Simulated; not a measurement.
# Bands, cutoff and cost in G0W0 for As2O3 (layers cut from the bulk crystal)

Aim: see how the G0W0 gap of As2O3 (layers cut from the bulk crystal) on PBE moves with empty bands and screening cutoff, and what each rung costs.

Calculated with an electronic-structure code; G0W0 on PBE, plane waves, PAW; PAW set soft_1.

**1. Starting point**

The cell holds 10 atoms: 4 As and 6 O. Cell: a = 8.198 Å, b = 4.633 Å, c = 27.500 Å, α = 90.0°, β = 90.0°, γ = 90.0°. It derives from As2O3. Vacuum lies along c.

The structure was relaxed with PBE-D3(BJ). The runs that relaxed it are not among those shown. The Coulomb interaction is cut off across the vacuum.

**2. 351 empty bands, screening to 28 eV**

G0W0 replaces the xc potential by the self-energy, built once from these orbitals. Only a window of levels is corrected, while the sums run over the empty bands that the input names. This step takes PAW set soft_1 files.

Input file input.yaml:

```yaml
crystal:
  lattice:
    - [8.1980609223, 0.0, 0.0]
    - [0.0, 4.6331609726, 0.0]
    - [0.0, 0.0, 27.5]
  atoms:
    - { symbol: As, position: [0.9488585396, 0.2116718492, 0.4605879414] }
    - { symbol: O, position: [0.1648331366, 0.1516713981, 0.4609818847] }
    - { symbol: O, position: [0.876744529, 0.8542996462, 0.4772318831] }
    - { symbol: As, position: [0.5269211592, 0.6654450571, 0.4830646558] }
    - { symbol: O, position: [0.4713715781, 0.0441320493, 0.4865871534] }
    - { symbol: O, position: [0.3421022779, 0.5441320493, 0.5134128466] }
    - { symbol: As, position: [0.2865526968, 0.1654450571, 0.5169353442] }
    - { symbol: O, position: [0.936729327, 0.3542996462, 0.5227681169] }
    - { symbol: O, position: [0.6486407194, 0.6516713981, 0.5390181153] }
    - { symbol: As, position: [0.8646153164, 0.7116718492, 0.5394120586] }
  periodic: [true, true, false]
kpoints:
  mp_grid: { grid: [2, 4, 1] }
hamiltonian:
  xc: pbe
  pseudopotentials: { kind: paw, paw: { folder: soft_1 } }
scf:
  occupations: { method: fixed }
gw:
  n_empty_bands: 351
  ecut_chi: 28
  qp_bands: [v3, c3]
  qp_kpoints: band_edges
  screening: { model: contour_deformation }
```

Started as:

```bash
> dft run input.yaml --threads 8 --pin off --max-ram 17510MiB --backend cpu --events-out ev --progress --plain --runs-dir out
```

Numbers of over 12 decimals in the logs are rounded to 6 here.

What it wrote:

```text
Engine: dft, aarch64-unknown-linux-gnu
Pseudopotentials: kind: paw
Pseudopotential: As, paw, valence charge 15, recommended cutoff 420 eV (normal), soft_1/As.paw
Pseudopotential: O, paw, valence charge 6, recommended cutoff 420 eV (normal), soft_1/O.paw
Functional definition: PBE
  parameter kappa = 0.804
  parameter beta = 0.066725
  exchange = pbe_x(kappa = kappa, mu = beta*pi^2/3)
  correlation = pbe_c(beta = beta)
Crystal: 10 atoms, lattice volume = 1044.531 Å³
Basis set: ecut = 420 eV, 20439 PW (Γ)
Bands: 58, of which v1, the nominal top of the filled ones, is band 48 counted from 1 (47 counted from 0)
Symmetry: 2 space group operations
Space group: P21 (ITA 4), of the structure as read, at distance tolerance 1.0e-4 Å
k-points: 6 of 8 (time reversal used)
Non-local potential: As, projectors of the file, l = 0: 2, l = 1: 2, l = 2: 3, l = 3: 1
Non-local potential: O, projectors of the file, l = 0: 2, l = 1: 2, l = 2: 1
PAW form: soft (Blöchl's): semilocal exchange-correlation on the pseudo side does not see the compensation charge
PAW one-centre angular grid: As, 590 points (default); XC on 64 Gauss nodes
PAW one-centre angular grid: O, 110 points (default); XC on 64 Gauss nodes
Initial density: superposition of atomic densities (neutral atoms: chi_scale 0, normalization atom)
Initial wavefunctions: pseudopotential atomic-orbital guess
Functional: x = pbe(κ = 0.804, μ = 0.219515), c = pbe(β = 0.066725)
SCF iter   1: F=—  HF=-22835.692923 eV  |F-HF|=—  |Δ(HF+E_count)|=         —  Δρ=5.79e-2  dr2=3.52e1  ethr=3.10e-3  ⟨swp⟩=6.0  Hψ=1233  notcnv=0  defer=39
preconditioner: auto → Resta (q_TF=auto, 1.833 Å⁻¹)  ε∞=1.5  [insulator: Δε(μ)=5.175 eV  Ē_g=10.799 eV  n_scr=122 (ndim 8)  ℏωp=7.6 eV  f_vac=0.803  ε∞_Penn≈1.5  vacuum switching on, ρ_ref=8.5e-3 e/Å³]
SCF iter   2: F=—  HF=-22828.616460 eV  |F-HF|=—  |Δ(HF+E_count)|=    7.08e0  Δρ=3.85e-2  dr2=9.60e0  ethr=3.10e-3  ⟨swp⟩=4.0  Hψ=773  notcnv=0  defer=44
SCF iter   3: F=—  HF=-22826.376851 eV  |F-HF|=—  |Δ(HF+E_count)|=    2.24e0  Δρ=9.13e-3  dr2=5.00e-1  ethr=3.10e-3  ⟨swp⟩=3.0  Hψ=636  notcnv=0  defer=46
SCF iter   4: F=—  HF=-22826.338762 eV  |F-HF|=—  |Δ(HF+E_count)|=   3.81e-2  Δρ=4.36e-3  dr2=1.96e-1  ethr=5.21e-4  ⟨swp⟩=3.0  Hψ=608  notcnv=0  defer=47
SCF iter   5: F=—  HF=-22826.302610 eV  |F-HF|=—  |Δ(HF+E_count)|=   3.62e-2  Δρ=1.56e-3  dr2=2.37e-2  ethr=2.04e-4  ⟨swp⟩=3.0  Hψ=532  notcnv=0  defer=48
SCF iter   6: F=—  HF=-22826.297812 eV  |F-HF|=—  |Δ(HF+E_count)|=   4.80e-3  Δρ=3.56e-4  dr2=7.36e-4  ethr=2.47e-5  ⟨swp⟩=2.3  Hψ=496  notcnv=0  defer=48
SCF iter   7: F=—  HF=-22826.298110 eV  |F-HF|=—  |Δ(HF+E_count)|=   2.98e-4  Δρ=2.95e-4  dr2=7.97e-4  ethr=7.66e-7  ⟨swp⟩=3.0  Hψ=618  notcnv=0  defer=48
SCF iter   8: F=—  HF=-22826.297983 eV  |F-HF|=—  |Δ(HF+E_count)|=   1.27e-4  Δρ=4.54e-5  dr2=2.14e-5  ethr=7.66e-7  ⟨swp⟩=2.0  Hψ=472  notcnv=0  defer=48
SCF iter   9: F=—  HF=-22826.297984 eV  |F-HF|=—  |Δ(HF+E_count)|=   9.21e-7  Δρ=1.75e-5  dr2=2.42e-6  ethr=2.23e-8  ⟨swp⟩=2.3  Hψ=508  notcnv=0  defer=43
SCF iter  10: F=-22826.297984 eV  HF=-22826.297984 eV  |F-HF|=1.02e-8  |Δ(HF+E_count)|=   2.28e-7  Δρ=2.97e-6  dr2=7.57e-8  ethr=1.04e-10  ⟨swp⟩=16.0  Hψ=2011  notcnv=0
SCF 1 converged in 10 iterations: F = -22826.297984 eV  dr2 = 7.57e-8
  greatest PAW one-centre occupation: 1.000 electrons in one spin orbital (limit 2), on the As atom at site 9 (counted from 0), in its partial waves of l = 2
NSCF: frozen V_eff on 6 k-points
G₀W₀ screening: q 1/6
[... further progress lines ...]
SCF converged after 10 iterations
Free energy (F): -22826.297984 eV
Harris-Foulkes:  -22826.297984 eV  (|F-HF|=1.02e-8)
Internal energy: -22826.297984 eV  (E = F + TS)
E sigma→0 (E₀):  -22826.297984 eV
Fermi energy:    -6.189207 eV
--- Per-component energies (eV) ---
  E_band       = -2406.720052
  E_kinetic    = 1391.647260
  E_local      = -140120.349791  (includes V_loc(G=0)·N_el)
  E_nonlocal   = -1250.023042
  E_hartree    = 69561.318856
  E_xc         = -705.292019
  E_vxc        = -834.951701  (∫ρ·V_xc dr)
  E_paw        = -9033.892548  (= ΣΔE_a)
  E_vpaw       = -715.717104  (= ΣTr[D̂ρ^β])
  E_aug_tail   = 0.004536  (compensation charges beyond the density's cutoff)
  E_ewald      = 57330.288763
  E_smearing   = -0.000000  (= −TS)
  E_closure    = -0.000000  (closes the sum)
  Σ components = -22826.297984   (vs F -22826.297984, Δ=0.00e0)
--- Band table (eV; the first three rows and the last of 6) ---
  k-point 0: bands = [... 44 lower, -7.4166, -7.0291, -6.8967, -6.1892, -2.1111, -1.8089 (-1.8089°), -1.6237 (-1.6237°), -1.1084 (-1.1084°), ... 6 higher]
  k-point 1: bands = [... 44 lower, -7.3643, -7.2366, -6.9513, -6.4594, -1.8741, -1.8707, -1.5879, -1.2889 (-1.2889°), ... 6 higher]
  k-point 2: bands = [... 44 lower, -7.4927, -7.4927, -6.7849, -6.7849, -1.7918, -1.7918, -1.5530, -1.5530, ... 6 higher]
  k-point 5: bands = [... 44 lower, -7.3173, -7.3173, -6.7871, -6.7871, -1.9957, -1.9957, -1.6361, -1.6361, ... 6 higher]
  ° read free of the cell's end (the report's vacuum.weakly_bound_levels)
--- G₀W₀: contour deformation, 5 samples at zero and on the imaginary axis and 1 off it, 8 q-points, 351 empty bands' worth ---
  eigenvalues of the whole cell's RPA ε∞ on this k-mesh (on a slab, of 1 + 4πα/V) = 1.1102, 1.4530, 1.4654; static W/v taken at q = 0 is 0.788405
  bands read: the sum over 399 bands ends inside a degenerate multiplet in 2 slots, whose members it reads at an even weight; the widest, k=2: bands 399 to 400 (counted from 1) at 1/2 each
  gw.qp_kpoints: band_edges: 6 of 6 stored k-points solved, in 1 pass; an edge of the gap read off the rows below is read off those points alone
    ik  band        ε_KS         Σx   Σc(E_QP)       V_xc       Z   E_QP_lin       E_QP  E_QP is
     0    46     -7.0291   -24.6014     3.7770   -19.5633  0.7780    -8.3209    -8.2902  root
     0    47     -6.8967   -22.1519     2.7600   -18.3186  0.7964    -7.9887    -7.9699  root
     0    48     -6.1892   -22.4462     2.6537   -18.7552  0.8001    -7.2424    -7.2264  root
     0    49     -2.1111    -8.5916    -2.5445   -12.9036  0.8322    -0.2958    -0.3434  root
     0    50     -1.8089    -8.9696    -2.7460   -13.5242  0.8285     0.0515    -0.0004  root
     0    51     -1.6237    -9.4903    -2.9555   -14.3979  0.8214     0.3927     0.3284  root
     1    46     -7.2366   -22.5833     3.1135   -18.2983  0.7881    -8.4330    -8.4080  root
     1    47     -6.9513   -23.1798     3.2138   -18.8080  0.7878    -8.1331    -8.1093  root
     1    48     -6.4594   -22.3542     2.7296   -18.5568  0.7971    -7.5451    -7.5271  root
     1    49     -1.8741    -8.7466    -2.5419   -13.0325  0.8301    -0.0822    -0.1301  root
     1    50     -1.8707    -9.6830    -2.7714   -14.2862  0.8258     0.0127    -0.0389  root
     1    51     -1.5879    -8.9584    -2.8525   -13.6706  0.8256     0.3293     0.2718  root
     2    46     -7.4927   -25.2093     4.1652   -19.7234  0.7695    -8.8503    -8.8135  root
     2    47     -6.7849   -22.6388     2.9697   -18.5477  0.7918    -7.9277    -7.9062  root
     2    48     -6.7849   -22.6388     2.9697   -18.5477  0.7918    -7.9277    -7.9062  root
     2    49     -1.7918    -9.7050    -2.6935   -14.1783  0.8248     0.0377    -0.0120  root
     2    50     -1.7918    -9.7050    -2.6935   -14.1783  0.8248     0.0377    -0.0120  root
     2    51     -1.5530    -9.1090    -2.6545   -13.5021  0.8246     0.2353     0.1857  root
     3    46     -7.3314   -26.1795     4.4913   -20.3152  0.7644    -8.7454    -8.7044  root
     3    47     -6.6887   -21.6316     2.5361   -18.0429  0.8008    -7.7584    -7.7413  root
     3    48     -6.2455   -22.5618     2.6875   -18.8466  0.7988    -7.2891    -7.2732  root
     3    49     -2.2183    -8.8025    -2.6148   -13.2302  0.8302    -0.3554    -0.4054  root
     3    50     -2.1908    -8.7236    -2.7499   -13.2334  0.8308    -0.3849    -0.4308  root
     3    51     -1.2851    -9.5670    -2.8071   -14.2391  0.8190     0.6406     0.5799  root
[...]
4    50     -1.9987    -9.0228    -2.6475   -13.4264  0.8268    -0.1950    -0.2426  root
     4    51     -1.8372    -8.9886    -2.7804   -13.5917  0.8286     0.0374    -0.0146  root
     5    46     -7.3173   -24.9349     3.9837   -19.6518  0.7729    -8.6512    -8.6167  root
     5    47     -6.7871   -22.8189     3.0508   -18.6279  0.7911    -7.9496    -7.9272  root
     5    48     -6.7871   -22.8189     3.0508   -18.6279  0.7911    -7.9496    -7.9272  root
     5    49     -1.9957    -9.1613    -2.7176   -13.5896  0.8280    -0.2414    -0.2850  root
     5    50     -1.9957    -9.1613    -2.7176   -13.5896  0.8280    -0.2414    -0.2850  root
     5    51     -1.6361    -9.4643    -2.6658   -13.9079  0.8248     0.1935     0.1417  root
```

Run time: 2.4 min. Hardware: 8 threads of Arm Neoverse V1, shared host; peak memory 11 GiB; 18 min of CPU time.

This step gave:

```yaml
bands_summed: 399
plane_waves_in_the_screening_matrix: 331
q_points_in_the_mesh: 8
g0w0_gap_on_the_mesh: 6.796 eV
k_of_the_valence_top: 0, 0, 0
k_of_the_conduction_bottom: -0.5, 0, 0
starting_gap_on_the_mesh: 3.971 eV
z_at_the_valence_top: 0.8001
z_at_the_conduction_bottom: 0.8308
least_direct_g0w0_gap_on_the_computed_points: 6.842 eV
```

The gap on the mesh goes from 3.97 eV to 6.80 eV, a correction of +2.82 eV, though a band edge has moved to another state.

**3. 838 empty bands, screening to 50 eV**

Another rung: the empty bands reach about as high as the screening cutoff, so the two stay in balance.

Edit input.yaml of step 2 so:

```diff
@@ -24,5 +24,6 @@
   occupations: { method: fixed }
+  convergence: { dr2_threshold: 1.0e-10 }
 gw:
-  n_empty_bands: 351
-  ecut_chi: 28
+  n_empty_bands: 838
+  ecut_chi: 50.0
   qp_bands: [v3, c3]
```

What it wrote:

```text
[...]
Crystal: 10 atoms, lattice volume = 1044.531 Å³
Basis set: ecut = 420 eV, 20439 PW (Γ)
Bands: 58, of which v1, the nominal top of the filled ones, is band 48 counted from 1 (47 counted from 0)
[... 1 set-up line as in the run before ...]
[...]
k-points: 6 of 8 (time reversal used)
[...]
SCF iter   1: F=—  HF=-22835.692923 eV  |F-HF|=—  |Δ(HF+E_count)|=         —  Δρ=5.79e-2  dr2=3.52e1  ethr=3.10e-3  ⟨swp⟩=6.0  Hψ=1233  notcnv=0  defer=39
[...]
SCF iter  13: F=-22826.297984 eV  HF=-22826.297984 eV  |F-HF|=2.44e-10  |Δ(HF+E_count)|=  6.91e-11  Δρ=5.81e-8  dr2=3.80e-11  ethr=1.00e-12  ⟨swp⟩=16.5  Hψ=1965  notcnv=0
SCF 1 converged in 13 iterations: F = -22826.297984 eV  dr2 = 3.80e-11
[...]
NSCF: frozen V_eff on 6 k-points
G₀W₀ screening: q 1/6
[... further progress lines ...]
SCF converged after 13 iterations
Free energy (F): -22826.297984 eV
[...]
Internal energy: -22826.297984 eV  (E = F + TS)
E sigma→0 (E₀):  -22826.297984 eV
Fermi energy:    -6.189344 eV
[...]
--- Band table (eV; the first three rows and the last of 6) ---
  k-point 0: bands = [... 44 lower, -7.4168, -7.0293, -6.8969, -6.1893, -2.1112, -1.8090 (-1.8090°), -1.6238 (-1.6238°), -1.1085 (-1.1084°), ... 6 higher]
  k-point 1: bands = [... 44 lower, -7.3645, -7.2368, -6.9515, -6.4595, -1.8742, -1.8708, -1.5880, -1.2890 (-1.2890°), ... 6 higher]
  k-point 2: bands = [... 44 lower, -7.4929, -7.4929, -6.7851, -6.7851, -1.7919, -1.7919, -1.5531, -1.5531, ... 6 higher]
  k-point 5: bands = [... 44 lower, -7.3175, -7.3175, -6.7872, -6.7872, -1.9958, -1.9958, -1.6362, -1.6362, ... 6 higher]
  ° read free of the cell's end (the report's vacuum.weakly_bound_levels)
[...]
0    46     -7.0293   -24.6012     3.9285   -19.5632  0.7656    -8.1612    -8.1388  root
     0    47     -6.8969   -22.1519     2.7628   -18.3186  0.7844    -7.9853    -7.9673  root
     0    48     -6.1893   -22.4462     2.6892   -18.7552  0.7870    -7.2054    -7.1910  root
     0    49     -2.1112    -8.5917    -2.6926   -12.9038  0.8272    -0.4540    -0.4917  root
     0    50     -1.8090    -8.9697    -2.9126   -13.5243  0.8243    -0.1271    -0.1670  root
     0    51     -1.6238    -9.4903    -3.1678   -14.3980  0.8158     0.1637     0.1161  root
     1    46     -7.2368   -22.5831     3.1503   -18.2982  0.7767    -8.3938    -8.3713  root
     1    47     -6.9515   -23.1797     3.2799   -18.8079  0.7759    -8.0636    -8.0433  root
[...]
5    48     -6.7872   -22.8187     3.0999   -18.6278  0.7790    -7.8978    -7.8781  root
     5    49     -1.9958    -9.1613    -2.8609   -13.5896  0.8236    -0.3940    -0.4283  root
     5    50     -1.9958    -9.1613    -2.8609   -13.5896  0.8236    -0.3940    -0.4283  root
     5    51     -1.6362    -9.4644    -2.7940   -13.9080  0.8192     0.0555     0.0135  root
```

It took 13 min on 8 threads; peak memory 11 GiB; 1.5 h of CPU time.

This step gave:

```yaml
bands_summed: 886
plane_waves_in_the_screening_matrix: 867
q_points_in_the_mesh: 8
g0w0_gap_on_the_mesh: 6.590 eV
k_of_the_valence_top: 0, 0, 0
k_of_the_conduction_bottom: -0.5, 0, 0
starting_gap_on_the_mesh: 3.971 eV
z_at_the_valence_top: 0.7870
z_at_the_conduction_bottom: 0.8266
least_direct_g0w0_gap_on_the_computed_points: 6.645 eV
```

Against the run with 2×4×1 mesh, 351 empty bands, screening to 28 eV, PAW set soft_1 files, the gap moves by −0.21 eV.

**4. Side by side**

Times are wall times on 8 threads of Arm Neoverse V1, shared host, good to a factor of about two.

```
 mesh           files            frequency  bands summed  cutoff (eV)  start (eV)  G0W0 (eV)     time  host memory (GiB)
2×4×1  PAW set soft_1  contour deformation           399           28       3.971      6.796  2.4 min                 11
2×4×1  PAW set soft_1  contour deformation           886           50       3.971      6.590   13 min                 11
```

How the two edges are built up, in eV (the quasiparticle level is the starting level plus Σx plus Σc less Vxc):

```
      run               edge  start      Σx     Σc     Vxc     Z     QP
399 bands        valence top  -6.19  -22.45   2.65  -18.76  0.80  -7.23
399 bands  conduction bottom  -2.19   -8.72  -2.75  -13.23  0.83  -0.43
886 bands        valence top  -6.19  -22.45   2.69  -18.76  0.79  -7.19
886 bands  conduction bottom  -2.19   -8.72  -2.92  -13.23  0.83  -0.60
```

 Where G0W0 reorders the edges (399 bands and 886 bands), the two states listed lie further apart at the start than the starting gap.

**5. Summary of results**

```yaml
399_bands_28_ev: 6.796 eV
886_bands_50_ev: 6.590 eV
estimated_limit_in_bands_and_cutoff: 6.42 eV
mesh_and_start: 2×4×1, PBE
```

A line in one over the bands through the two rungs gives 6.42 eV, −0.17 eV from the top rung; with two points alone it is an unchecked estimate. The rungs stand 0.37 eV (399 bands) and 0.17 eV (886 bands) from it. From 399 to 886 bands the gap moves by −0.21 eV while the time grows 5.2-fold. Σc changes by +0.04 eV at the valence top and −0.17 eV at the conduction bottom, so the conduction edge carries most of the change. The mesh in the plane is coarse for a sheet; gap and any exciton binding can still move on denser ones. The many-body steps are scalar-relativistic: spin-orbit coupling is not in them.

[Paths, hosts, dates, memory and timing lines, banners, echoed tables and standing remarks are left out of the program output.]

[Logs are printed without paths, hosts, clocks, repeated set-up lines and the standing remarks that a program may print on its own settings, such as how far it seeks lower states.]

[Runs of the session that timed out or met a known fault of the program may be left out.]

[Cells called generated may have been cut or substituted from an entry of the Crystallography Open Database or the Materials Project.]

[Hosts, paths, dates, database ids (printed as entryN), source tags and the programs' standing remarks are cut or masked in the printed files.]
